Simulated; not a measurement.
# Angle-resolved view of monolayer MgCl2, part 2 of 3

Wanted: the bands by layer, the work function or ionisation potential, and valence spectra of monolayer MgCl2.

DFT, r2SCAN, plane-wave PAW, default files, scalar-relativistic (the session's first sound run).

So far, gap on the k-mesh (eV): step 2 (the crystal that the slab is cut from) 5.05.

### 4. Bands by layer

The main run: bands along the zone's path, the projected DOS and the planar potential.

input.yaml reads:

```yaml
crystal:
  lattice:
    - [6.2308170609, 0.0, 0.0]
    - [0.0, 3.5996112719, 0.0]
    - [0.0, 0.0, 18.5540653303]
  atoms:
    - { symbol: Cl, position: [0.25, 0.0, 0.5953352542] }
    - { symbol: Cl, position: [0.75, 0.5, 0.559964378] }
    - { symbol: Mg, position: [0.5, 0.0, 0.5] }
    - { symbol: Mg, position: [0.0, 0.0, 0.5] }
    - { symbol: Cl, position: [0.25, 0.5, 0.440035622] }
    - { symbol: Cl, position: [0.75, 0.0, 0.4046647458] }
kpoints:
  mp_grid: { grid: [4, 8, 1] }
scf:
  occupations: { method: fermi_dirac, width: 0.02 }
  n_extra_bands: 8
hamiltonian:
  xc: r2scan
  pseudopotentials: { kind: paw }
output:
  forces: true
  write_potential: true
  volumetric_format: []
  efg: { contact_densities: true }
  dos:
    projected: true
    de: 0.05
    e_range: [-30, 12]
    method: { smearing: { sigma: 0.12, scheme: gaussian } }
  eigenstates:
    kpoints:
      - [0.5, 0.0, 0.0]
      - [0.4375, 0.0, 0.0]
      - [0.375, 0.0, 0.0]
      - [0.3125, 0.0, 0.0]
      - [0.25, 0.0, 0.0]
      - [0.1875, 0.0, 0.0]
      # [... 40 more points ...]
      - [0.5, 0.0625, 0.0]
      - [0.5, 0.03125, 0.0]
    e_range: [-8.0, 6.0]
    unfold:
      supercell_matrix: [[1, 0, 0], [0, 1, 0], [0, 0, 1]]
      layers:
        axis: 3
        edges: [0.188638, 0.43706, 0.469896, 0.530104, 0.56294, 0.811362]
```

The run is started by

```bash
$ dft run input.yaml --threads 2 --pin off --max-ram 4096MiB --backend cpu --events-out ev --progress --plain --runs-dir out
```

Numbers of over 12 decimals in the logs are rounded to 6 here.

Output:

```text
[...]
Crystal: 6 atoms, lattice volume = 416.140 Å³
Basis set: ecut = 500 eV, 10609 PW (Γ), exchange–correlation on 192×108×576 points (64 copies of the dense FFT grid, shifted against one another)
Bands: 32, of which v1, the nominal top of the filled ones, is band 24 counted from 1 (23 counted from 0)
Symmetry: 8 space group operations
[...]
k-points: 15 of 32
[...]
SCF iter   1: F=—  HF=-8198.804170 eV  |F-HF|=—  |Δ(HF+E_count)|=         —  Δρ=3.37e-3  dr2=4.00e-2  dr2_τ=2.32e-2  ethr=1.77e-3  ⟨swp⟩=13.3  Hψ=3115  notcnv=0  defer=1
[...]
SCF iter   7: F=-8198.879009 eV  HF=-8198.879009 eV  |F-HF|=4.39e-9  |Δ(HF+E_count)|=   4.27e-8  Δρ=1.14e-6  dr2=3.40e-9  dr2_τ=9.44e-10  ethr=2.08e-10  ⟨swp⟩=21.1  Hψ=3940  notcnv=0
SCF 1 converged in 7 iterations: F = -8198.879009 eV  dr2 = 3.40e-9
[...]
NSCF: frozen V_eff on 48 k-points
[...]
SCF converged after 7 iterations
Free energy (F): -8198.879009 eV
[...]
Internal energy: -8198.879009 eV  (E = F + TS)
E sigma→0 (E₀):  -8198.879009 eV
Fermi energy:    -1.871303 eV
[...]
--- Forces (eV/Å), atoms counted from 1 ---
  atom   1  Cl     0.00000000     0.00000000     0.02218078
  atom   2  Cl     0.00000000     0.00000000     0.01445931
  atom   3  Mg     0.00000000     0.00000000     0.00000000
  atom   4  Mg     0.00000000     0.00000000     0.00000000
  atom   5  Cl     0.00000000     0.00000000    -0.01445931
  atom   6  Cl     0.00000000     0.00000000    -0.02218078
  max |Σ_I F_I| component: 3.47e-18 eV/Å
[...]
atom   1  Cl V_zz =    -8.412713   η = 0.0765   by run symmetry: allowed
            electrostatic potential = -1766.125596 V   contact ρ = 24060.083232 e/Å³
  atom   2  Cl V_zz =    -6.614757   η = 0.3427   by run symmetry: allowed
            electrostatic potential = -1764.987786 V   contact ρ = 24060.076827 e/Å³
  atom   3  Mg V_zz =    -3.087578   η = 0.0216   by run symmetry: allowed
            electrostatic potential = -1091.078340 V   contact ρ = 7781.862793 e/Å³
  atom   4  Mg V_zz =    -3.087578   η = 0.0216   by run symmetry: allowed
            electrostatic potential = -1091.078340 V   contact ρ = 7781.862793 e/Å³
  atom   5  Cl V_zz =    -6.614757   η = 0.3427   by run symmetry: allowed
            electrostatic potential = -1764.987786 V   contact ρ = 24060.076827 e/Å³
  atom   6  Cl V_zz =    -8.412713   η = 0.0765   by run symmetry: allowed
            electrostatic potential = -1766.125596 V   contact ρ = 24060.083232 e/Å³
--- Band table (eV; the first three rows and the last of 15) ---
  k-point 0: bands = [... 20 lower, -5.7447, -5.7312, -4.7841, -4.6047, 0.8584, 1.8695, 2.6719, 2.8445, ... 4 higher]
  k-point 1: bands = [... 20 lower, -5.8065, -5.7091, -4.9579, -4.8743, 1.3104, 2.4660, 2.6902, 3.2588, ... 4 higher]
  k-point 2: bands = [... 20 lower, -5.9236, -5.8111, -5.3799, -5.2452, 2.2368, 2.5682, 3.7298, 3.7862, ... 4 higher]
  k-point 14: bands = [... 20 lower, -5.9268, -5.9268, -5.6218, -5.6218, 1.9621, 1.9621, 2.8378, 2.8378, ... 4 higher]
```

Run time: 41 s. Hardware: 2 threads of Arm Neoverse V2, shared host; peak memory 1.4 GiB.

Numbers from this step:

| Quantity | Value |
| --- | --- |
| free energy | -8198.8790 eV |
| share of occupied states in no projected shell | 0.0099 of the occupied states in the window |

A(k,E), total over k along the path and E. Zero: valence-band maximum.

Ten even steps from '0' (0.04 eV⁻¹) to '9' (4.81 eV⁻¹), each cell a mean:
```
224555544223211124444554432111
221222331232222111333444333432
333222112100000112233210000123
001221220000000000000000000000
000011000000000000000000000000
000000000000000000000000000000
000000000000000000000000000000
000000000000000000000000000000
000000000000000000000000000000
000000000000000000000000000000
000000000000000000000000000000
000000000000000000000000000000
001111000000000000000000000000
444444442110000000000000112444
222333345554322222333345554332
557899999998887888999998877655
887544332345788899999976555568
776544565556677654322345556887
334455556654444444333333466433
443333333455432222333344665544
112222222223333333333444211111
000000000000112222222210000000
```
Columns: k along the path (Å⁻¹) from 0 to 2.75 (not evenly spaced); rows upwards: E (eV) from -4.97 to 7.70.

A(k,E), top over k along the path and E. Zero: valence-band maximum.

Values in eV⁻¹, 12 rows by 16 columns, each cell a mean:
```
0.22 0.34 0.42 0.44 0.38 0.30 0.25 0.15 0.16 0.34 0.41 0.46 0.47 0.33 0.30 0.21
0.25 0.28 0.23 0.22 0.19 0.08 0.05 0.08 0.10 0.16 0.24 0.19 0.07 0.04 0.09 0.22
0.03 0.06 0.14 0.11 0.03 0.02 0.01 0.01 0.01 0.02 0.03 0.02 0.02 0.02 0.02 0.02
0.02 0.02 0.02 0.02 0.02 0.01 0.01 0.01 0.01 0.01 0.01 0.01 0.01 0.01 0.01 0.02
0.02 0.02 0.02 0.02 0.02 0.01 0.01 0.01 0.01 0.01 0.01 0.01 0.01 0.01 0.02 0.02
0.03 0.03 0.03 0.03 0.03 0.02 0.02 0.02 0.02 0.02 0.02 0.02 0.02 0.02 0.03 0.03
0.11 0.12 0.12 0.11 0.07 0.05 0.04 0.04 0.04 0.04 0.04 0.04 0.05 0.06 0.08 0.10
0.74 0.75 0.76 0.77 0.71 0.47 0.27 0.19 0.18 0.20 0.22 0.25 0.39 0.61 0.72 0.74
0.84 1.04 1.09 1.08 1.14 1.35 1.44 1.38 1.40 1.53 1.62 1.57 1.42 1.20 1.01 0.83
1.05 0.78 0.63 0.65 0.67 0.69 0.85 1.03 1.00 0.75 0.60 0.61 0.63 0.66 0.89 1.07
0.48 0.46 0.48 0.49 0.52 0.57 0.46 0.37 0.36 0.42 0.44 0.45 0.55 0.66 0.52 0.47
0.08 0.16 0.20 0.20 0.18 0.15 0.21 0.26 0.28 0.32 0.34 0.33 0.24 0.10 0.08 0.08
```
Columns: k along the path (Å⁻¹) from 0 to 2.75 (not evenly spaced); rows upwards: E (eV) from -4.97 to 7.70.

A(k,E), middle over k along the path and E. Zero: valence-band maximum.

Ten even steps from '0' (0.01 eV⁻¹) to '9' (0.75 eV⁻¹), each cell a mean:
```
457888887546533359899999875333
443344553576544433566788668975
775433223211112234455321001257
113433331000000000000000000000
000112100000000000000000000000
000000000000000000000000000000
000000000000000000000000000000
000000000000000000000000000000
000000000000000000000000000000
000000000000000000000000000000
000000000000000000000000000000
000000000000000000000000000000
000000000000000000000000000000
000000000000000000000000000000
111111111222211111111122211111
444555554433333333444433444444
455433321222333346788754322334
765555566566777764322345666887
445555567765556655433344566544
765444445566532233344446777777
122333333334444444444555311111
000001000000122223333210000000
```
Columns: k along the path (Å⁻¹) from 0 to 2.75 (not evenly spaced); rows upwards: E (eV) from -4.97 to 7.70.

Peaks of A(k,E) at the labelled points: for each region the eleven nearest the zero at most, each over 6 % of that point's highest, and the highest may be left out; weight and spread sum the levels within three half widths or 0.3 eV, so near peaks share levels. Peaks of the spectral function, the first 40 of 85 rows:

```tsv
point	weight on	E (eV)	A (1/eV)	weight near the peak	rms spread of levels (eV)
X	total	-3.57	3.464	2	0
X	total	-2.65	4.005	4	0.281
X	total	-2.03	6.167	4	0.072
X	total	-1.13	3.69	2	0
X	total	-0.13	3.413	2	0
X	total	6.51	3.289	2	0
X	top	-3.57	0.811	0.46	0
X	top	-2.65	1.065	0.922	0.278
X	top	-1.99	1.811	1.156	0.068
X	top	-1.13	1.203	0.652	0
X	top	-0.13	1.463	0.876	0
X	top	6.51	0.599	0.36	0
X	middle	-3.57	0.805	0.481	0
X	middle	-2.65	0.694	0.658	0.278
X	middle	-2.09	0.636	0.734	0.298
X	middle	-1.13	0.464	0.265	0
X	middle	-0.15	0.07	0.024	0
X	middle	6.51	1.047	0.641	0
Γ	total	-4.29	1.803	1	0
Γ	total	-3.45	2.175	2	0.239
Γ	total	-2.83	2.947	3	0.313
Γ	total	-2.19	2.844	3	0.325
Γ	total	-2.03	2.84	2	0.13
Γ	total	-1.17	6.513	4	0.034
Γ	total	-0.11	2.931	2	0.09
Γ	total	5.47	1.72	1	0
Γ	total	6.47	1.876	1	0
Γ	total	7.37	3.102	3	0.285
Γ	top	-4.29	0.408	0.219	0
Γ	top	-3.45	0.6	0.574	0.239
Γ	top	-2.93	0.833	0.851	0.289
Γ	top	-1.17	2.172	1.342	0.034
Γ	top	-0.11	1.244	0.872	0.09
Γ	top	5.47	0.371	0.214	0
Γ	top	6.47	0.413	0.219	0
Γ	top	7.37	0.645	0.574	0.281
Γ	middle	-4.29	0.33	0.182	0
Γ	middle	-3.45	0.521	0.344	0.187
Γ	middle	-2.77	0.555	0.475	0.273
Γ	middle	-2.21	0.416	0.544	0.335
```

The DOS has structure finer than the step of the table below, so its rows give means over 1 eV, whole bins alone (the curve runs from -17.0 to 8.51 eV). Peaks (eV: height): total -14.7: 8.24, -13.7: 15.3, -1.2: 11.9, 8.1: 7.34; Cl 3p -3.3: 5.12, -2.4: 6.78, -1.2: 11.7, -0.3: 4.47; Mg 3s -15.0: 0.564, 5.9: 0.676, 6.9: 2.54, 7.2: 2.38; Mg 3p* 8.1: 6.98; Cl 3s -14.7: 8.00, -13.7: 14.7.

* holds the states left over by the projection beside any projected weight of its own. DOS against E, zero at the valence-band maximum; means over each step; values in states/eV/cell:

```tsv
E (eV)	total	Cl 3p	Mg 3s	Mg 3p*	Cl 3s
-16	3.1e-5	0	6.3e-6	0	2.4e-5
-15	3.83	0.0210	0.248	1.1e-4	3.55
-14	3.98	0.0252	0.104	2.2e-4	3.84
-13	0.189	0.00109	0.00495	1.2e-5	0.182
-12	0	0	0	0	0
-11	0	0	0	0	0
-10	0	0	0	0	0
-9	0	0	0	0	0
-8	0	0	0	0	0
-7	0	0	0	0	0
-6	0	0	0	0	0
-5	0.156	0.125	0.0246	0.00166	0.00393
-4	3.51	2.94	0.430	0.0451	0.0908
-3	5.26	5.04	0.0726	0.0992	0.0500
-2	6.18	6.02	0.0524	0.0925	0.0137
-1	7.37	7.27	0.0248	0.0676	0.0107
0	1.53	1.51	0.00123	0.0122	0.00119
1	0	0	0	0	0
2	0	0	0	0	0
3	0	0	0	0	0
4	0	0	0	0	0
5	0.0401	0.00470	0.0250	0.00364	0.00677
6	0.788	0.105	0.442	0.164	0.0766
7	3.40	0.420	1.66	1.22	0.103
8	4.93	0.144	0.257	4.51	0.0195
```

Sums over each group's atoms; a table of it gives point samples, which can step over narrow peaks. DOS of the group against E, zero at the valence-band maximum; 7 of 9 lines; values in states/eV:

```tsv
E (eV)	layer 2: Cl 3p	inner group: Cl 3p	layer 1: Cl 3p	other layers: Cl 3p	layer 3: Mg 3s	layer 1: Cl 3s	other layers: Cl 3s
-16	0	0	0	0	0	0	0
-14	0.00168	0.00168	0.00225	0.00225	0.0189	0.454	0.454
-12	0	0	0	0	0	0	0
-10	0	0	0	0	0	0	0
-8	0	0	0	0	0	0	0
-6	0	0	0	0	0	0	0
-4	1.20	1.20	0.263	0.263	0.429	0.0145	0.0145
-2	1.41	1.41	0.521	0.521	0.0445	6.2e-4	6.2e-4
0	0.0290	0.0290	0.594	0.594	6.7e-4	1.6e-4	1.6e-4
2	0	0	0	0	0	0	0
4	0	0	0	0	0	0	0
6	0.0168	0.0168	0.0221	0.0221	0.328	0.0142	0.0142
8	0.0524	0.0524	0.0300	0.0300	0.249	0.00648	0.00648
```

Simulated valence spectra by photon energy, shown to 13 eV, since a deeper line would dwarf them at some energies; the 100 % can be that line's tail at the edge; this run's widths, added to any smearing of the DOS itself: Gaussian 0.15 eV, Lorentzian 0.2 eV plus 0.03 an eV of depth. Table of intensity by binding energy, zero at the valence-band maximum; values in % of the maximum within 13 eV:

```tsv
binding energy (eV)	21.2 eV	40.8 eV	1486.7 eV	5950 eV
-1.0	1.55	1.65	1.69	1.82
-0.5	3.01	3.11	3.16	3.12
0.0	16.6	16.7	16.7	14.7
0.5	33.6	33.6	33.6	29.4
1.0	70.8	70.4	70.6	61.4
1.5	94.4	95.0	94.7	83.7
2.0	51.0	50.8	51.4	45.8
2.5	60.7	60.3	61.5	55.3
3.0	45.4	46.1	47.2	45.0
3.5	41.7	46.8	47.7	54.9
4.0	29.5	34.3	34.0	38.9
4.5	14.3	17.1	16.9	20.2
5.0	3.31	3.98	4.08	5.29
5.5	1.59	2.01	2.15	3.19
6.0	1.01	1.39	1.55	2.64
6.5	0.717	1.10	1.29	2.49
7.0	0.541	0.958	1.17	2.53
7.5	0.426	0.892	1.14	2.70
8.0	0.345	0.880	1.17	2.99
8.5	0.286	0.912	1.25	3.42
9.0	0.242	0.990	1.40	4.01
9.5	0.207	1.12	1.62	4.84
10.0	0.179	1.33	1.96	6.01
10.5	0.157	1.65	2.47	7.75
11.0	0.139	2.17	3.28	10.5
11.5	-	3.05	4.65	15.0
12.0	-	4.74	7.26	23.6
12.5	-	8.64	13.3	43.4
```

Maxima picked by a test of local sharpness, so broad peaks and shoulders can be missing; peaks within 0.45 eV of a curve's cut are left out. Valence peaks, by row:

```tsv
photon energy (eV)	binding energy (eV)	height (% of the maximum within 13 eV)	main shell	its share (%)
21.2	3.267	45.65	Cl 3p	99.83
21.2	2.517	60.78	Cl 3p	99.95
21.2	1.317	100	Cl 3p	99.96
21.2	0.3166	34.22	Cl 3p	99.98
40.8	14.77	83.12	Cl 3s	97.32
40.8	13.72	101.7	Cl 3s	98.4
40.8	3.367	48.29	Cl 3p	89.58
40.8	2.517	60.42	Cl 3p	97.25
40.8	1.317	100	Cl 3p	98.26
40.8	0.3166	34.27	Cl 3p	98.77
1487	14.77	131.1	Cl 3s	99.01
1487	13.72	156.2	Cl 3s	99.35
1487	3.367	49.36	Cl 3p	90.03
1487	2.517	61.61	Cl 3p	97.72
1487	1.317	100	Cl 3p	98.76
1487	0.3166	34.13	Cl 3p	98.93
5950	14.77	431.5	Cl 3s	99.36
5950	13.72	513.7	Cl 3s	99.62
5950	3.517	55.03	Cl 3p	62.82
5950	2.567	55.63	Cl 3p	91.41
5950	1.367	87.61	Cl 3p	95.36
5950	0.3166	29.78	Cl 3p	96.14
```

From the valence-band maximum. Table of planar mean, electrostatic potential by z:

z (Å), planar mean, electrostatic potential (eV) and a bar from the least value:
```
      0.0       7.93 ##############################
      0.5       7.93 ##############################
      1.0       7.93 ##############################
      1.5       7.93 ##############################
      2.0       7.93 ##############################
      2.5       7.93 ##############################
      3.0       7.93 ##############################
      3.5       7.93 ##############################
      4.0       7.93 ##############################
      4.5       7.93 ##############################
      5.0       7.93 ##############################
      5.5       7.91 ##############################
      6.0       7.81 ##############################
      6.5       7.22 ############################
      7.0       4.17 ######################
      7.5      -0.12 #############
      8.0      -2.44 ########
      8.5      -2.13 ########
      9.0      -5.51 #
      9.5      -6.00 
     10.0      -2.27 ########
     10.5      -2.40 ########
     11.0      -0.57 ############
     11.5       3.69 #####################
     12.0       7.08 ############################
     12.5       7.79 ##############################
     13.0       7.91 ##############################
     13.5       7.93 ##############################
     14.0       7.93 ##############################
     14.5       7.93 ##############################
     15.0       7.93 ##############################
     15.5       7.93 ##############################
     16.0       7.93 ##############################
     16.5       7.93 ##############################
     17.0       7.93 ##############################
     17.5       7.93 ##############################
     18.0       7.93 ##############################
```

The intensity has structure finer than the step of the table below, so its rows give means over 0.5 eV, whole bins alone (the curve runs from -17.0 to 1.41 eV). Peaks (eV: height): Cl K-beta -1.39: 99.9; Cl K-beta, E along x -1.59: 121; Cl K-beta, E along y -0.69: 84.6; Cl K-beta, E along z -1.29: 126; Cl L2,3 -14.79: 81.1, -13.69: 99.8.

Shapes are the site's partial DOS without matrix elements, which overweights lines from ligand s bands. The intensity by emission energy less the core level's binding energy, zero at the valence-band maximum; means over each step; values in % of the unpolarised maximum:

```tsv
emission energy less the core level's binding energy (eV)	Cl K-beta	Cl K-beta, E along x	Cl K-beta, E along y	Cl K-beta, E along z	Cl L2,3	Mg L2,3
-16.5	0.205	0.190	0.194	0.230	3.51	1.93
-16.0	0.239	0.209	0.220	0.286	6.83	4.35
-15.5	0.303	0.238	0.265	0.406	19.9	17.5
-15.0	0.403	0.279	0.340	0.589	62.3	48.2
-14.5	0.446	0.307	0.369	0.661	64.1	24.3
-14.0	0.489	0.339	0.368	0.759	66.7	19.1
-13.5	0.497	0.359	0.374	0.760	72.7	21.6
-13.0	0.419	0.355	0.361	0.542	18.7	4.92
-12.5	0.398	0.373	0.373	0.447	6.59	1.83
-12.0	0.415	0.407	0.403	0.435	3.45	1.03
-11.5	0.450	0.450	0.444	0.455	2.16	0.687
-11.0	0.498	0.503	0.496	0.493	1.49	0.505
-10.5	0.558	0.568	0.560	0.545	1.09	0.397
-10.0	0.633	0.648	0.639	0.612	0.837	0.330
-9.5	0.727	0.746	0.738	0.696	0.664	0.289
-9.0	0.845	0.869	0.863	0.802	0.540	0.265
-8.5	0.997	1.03	1.03	0.938	0.449	0.257
-8.0	1.20	1.23	1.24	1.11	0.381	0.263
-7.5	1.47	1.52	1.54	1.35	0.328	0.288
-7.0	1.86	1.91	1.98	1.67	0.287	0.340
-6.5	2.44	2.50	2.68	2.15	0.256	0.441
-6.0	3.40	3.45	3.89	2.88	0.235	0.651
-5.5	5.25	5.17	6.44	4.14	0.230	1.19
-5.0	9.84	9.07	13.7	6.80	0.293	4.49
-4.5	21.8	20.1	32.0	13.2	0.897	45.8
-4.0	37.5	40.6	44.9	26.9	1.74	87.9
-3.5	50.8	58.7	45.6	48.1	2.65	68.3
-3.0	61.1	68.4	49.5	65.3	1.06	10.8
-2.5	70.7	77.0	57.3	77.8	0.620	5.98
-2.0	76.1	96.9	54.7	76.6	0.374	10.7
-1.5	95.2	114	60.9	110	0.590	17.7
-1.0	81.6	63.9	78.8	102	0.309	3.36
-0.5	49.9	23.4	82.4	43.9	0.182	0.954
0.0	27.1	10.7	53.6	17.1	0.107	0.455
0.5	11.2	6.15	19.0	8.46	0.0763	0.166
1.0	5.88	4.06	8.39	5.18	0.0688	0.131
```

Sums over each group's atoms; left-over states aren't shared out by site. Site centres, by row:

```tsv
group	element	shell	occupied states	centre of occupied part (eV)	centre up to the window's top (eV)
layer 1	Cl	3s	1.939	-13.46	-12.98
layer 1	Cl	3p	5.737	-1.557	-1.317
layer 2	Cl	3s	1.935	-14.53	-13.93
layer 2	Cl	3p	5.74	-2.637	-2.349
layer 3	Mg	3s	0.9629	-7.674	2.72
inner group	Cl	3s	1.935	-14.53	-13.93
inner group	Cl	3p	5.74	-2.637	-2.349
other layers	Cl	3s	1.939	-13.46	-12.98
other layers	Cl	3p	5.737	-1.557	-1.317
```

Shapes are the site's partial DOS without matrix elements, which overweights lines from ligand s bands. Emission peaks, by row:

```tsv
line	energy (eV)	height (%)
Cl K-beta	-1.367	100
Cl K-beta, E along x	-1.567	121.5
Cl K-beta, E along y	-3.867	45.9
Cl K-beta, E along y	-2.367	59.3
Cl K-beta, E along y	-0.7166	84.63
Cl K-beta, E along z	-2.567	79.69
Cl K-beta, E along z	-1.267	126.5
Cl L2,3	-14.77	81.79
Cl L2,3	-13.72	100
Mg L2,3	-14.97	55.09
Mg L2,3	-13.67	30.78
Mg L2,3	-4.217	82.02
Mg L2,3	-3.767	100
Mg L2,3	-1.567	20.97
```

The spectra weight each projected shell by its atomic cross section (Dirac–Hartree–Slater) and angular factor, for unpolarised light with the analyser at 90° from the beam. Broadening, on top of any smearing of the DOS itself: a Gaussian of 0.15 eV and a Lorentzian of 0.2 eV plus 0.03 times the binding energy (full widths), Fermi edge at 20 K. Each atom is damped by exp[−depth/(λ cos θ)], θ = 0° from the normal, λ from the universal curve. Curves are cut 10 eV under the photon energy, above any shell that the free atom's threshold puts out of reach, or at the lower edge of the window: 11.2 eV at 21.2 eV, 17 eV at 40.8 eV, 17 eV at 1486.7 eV and 17 eV at 5950 eV. A star in tables and legends marks shells that hold the states left over by the projection (1.0 % of the filled ones), a stand-in for orbitals that the files don't project on. Dipole terms alone, which is rough above 3 keV; no background, satellites or final-state effects.

How the area divides among the shells (%):

```tsv
shell	21.2 eV	40.8 eV	1486.7 eV	5950 eV
Cl 3s	0.0	43.8	55.5	82.3
Cl 3p	99.9	53.4	43.5	16.6
Mg 3s	0.1	2.4	1.0	1.1
```

Regions along c: top from 10.4 to 15.1 Å, middle from 8.7 to 9.8 Å. The top region's edge passes close to a layer, so the weights are only a guide.

States with weight above 0.08 nearest the zero at X of the zone, within the window kept, -4.5 to 7.7 eV (levels that the program groups as degenerate share a row):

```tsv
E (eV)	weight, total	weight, top	weight, middle
-3.57	2.00	0.46	0.48
-2.65	2.00	0.53	0.37
-2.09	2.00	0.39	0.29
-1.95	2.00	0.76	0.08
-1.12	2.00	0.65	0.27
-0.13	2.00	0.88	0.02
6.51	2.00	0.36	0.64
```

States with weight above 0.08 nearest the zero at Γ of the zone, within the window kept, -4.5 to 7.7 eV (levels that the program groups as degenerate share a row):

```tsv
E (eV)	weight, total	weight, top	weight, middle
-2.98	1.00	0.30	0.07
-2.76	1.00	0.28	0.26
-2.24	1.00	0.20	0.15
-1.98	1.00	0.20	0.13
-1.21	1.00	0.32	0.14
-1.17	1.00	0.34	0.07
-1.14	1.00	0.32	0.15
-1.13	1.00	0.37	0.05
-0.18	1.00	0.44	0.01
0.00	1.00	0.43	0.01
```

States with weight above 0.08 nearest the zero at Y of the zone, within the window kept, -4.5 to 7.7 eV (levels that the program groups as degenerate share a row):

```tsv
E (eV)	weight, total	weight, top	weight, middle
-3.18	1.00	0.17	0.20
-2.66	1.00	0.29	0.27
-2.62	1.00	0.31	0.21
-2.16	1.00	0.21	0.11
-2.04	1.00	0.40	0.04
-1.69	1.00	0.43	0.02
-1.51	1.00	0.34	0.06
-1.50	1.00	0.33	0.06
-1.30	1.00	0.40	0.08
-0.94	1.00	0.38	0.12
```

States with weight above 0.08 nearest the zero at S of the zone, within the window kept, -4.5 to 7.7 eV (levels that the program groups as degenerate share a row):

```tsv
E (eV)	weight, total	weight, top	weight, middle
-4.45	2.00	0.41	0.38
-3.33	2.00	0.50	0.38
-1.94	2.00	0.48	0.46
-1.70	2.00	0.75	0.12
-1.32	2.00	0.73	0.08
-1.02	2.00	0.79	0.15
6.57	2.00	0.41	0.51
7.44	2.00	0.40	0.62
```

The largest force component on a free atom is 0.022 eV/Å, so the atoms are at rest for these settings too.

(Part 2 of 3 ends here.)

[Logs are printed without paths, hosts, clocks, repeated set-up lines and the standing remarks that a program may print on its own settings, such as how far it seeks lower states.]

[Hosts, paths, dates, database ids (printed as entryN), source tags and the programs' standing remarks are cut or masked in the printed files.]

[Maps of the electrostatic potential energy from the program leave out the sawtooth potential of an applied field or a dipole correction, so their vacuum need not be flat; work functions include it.]
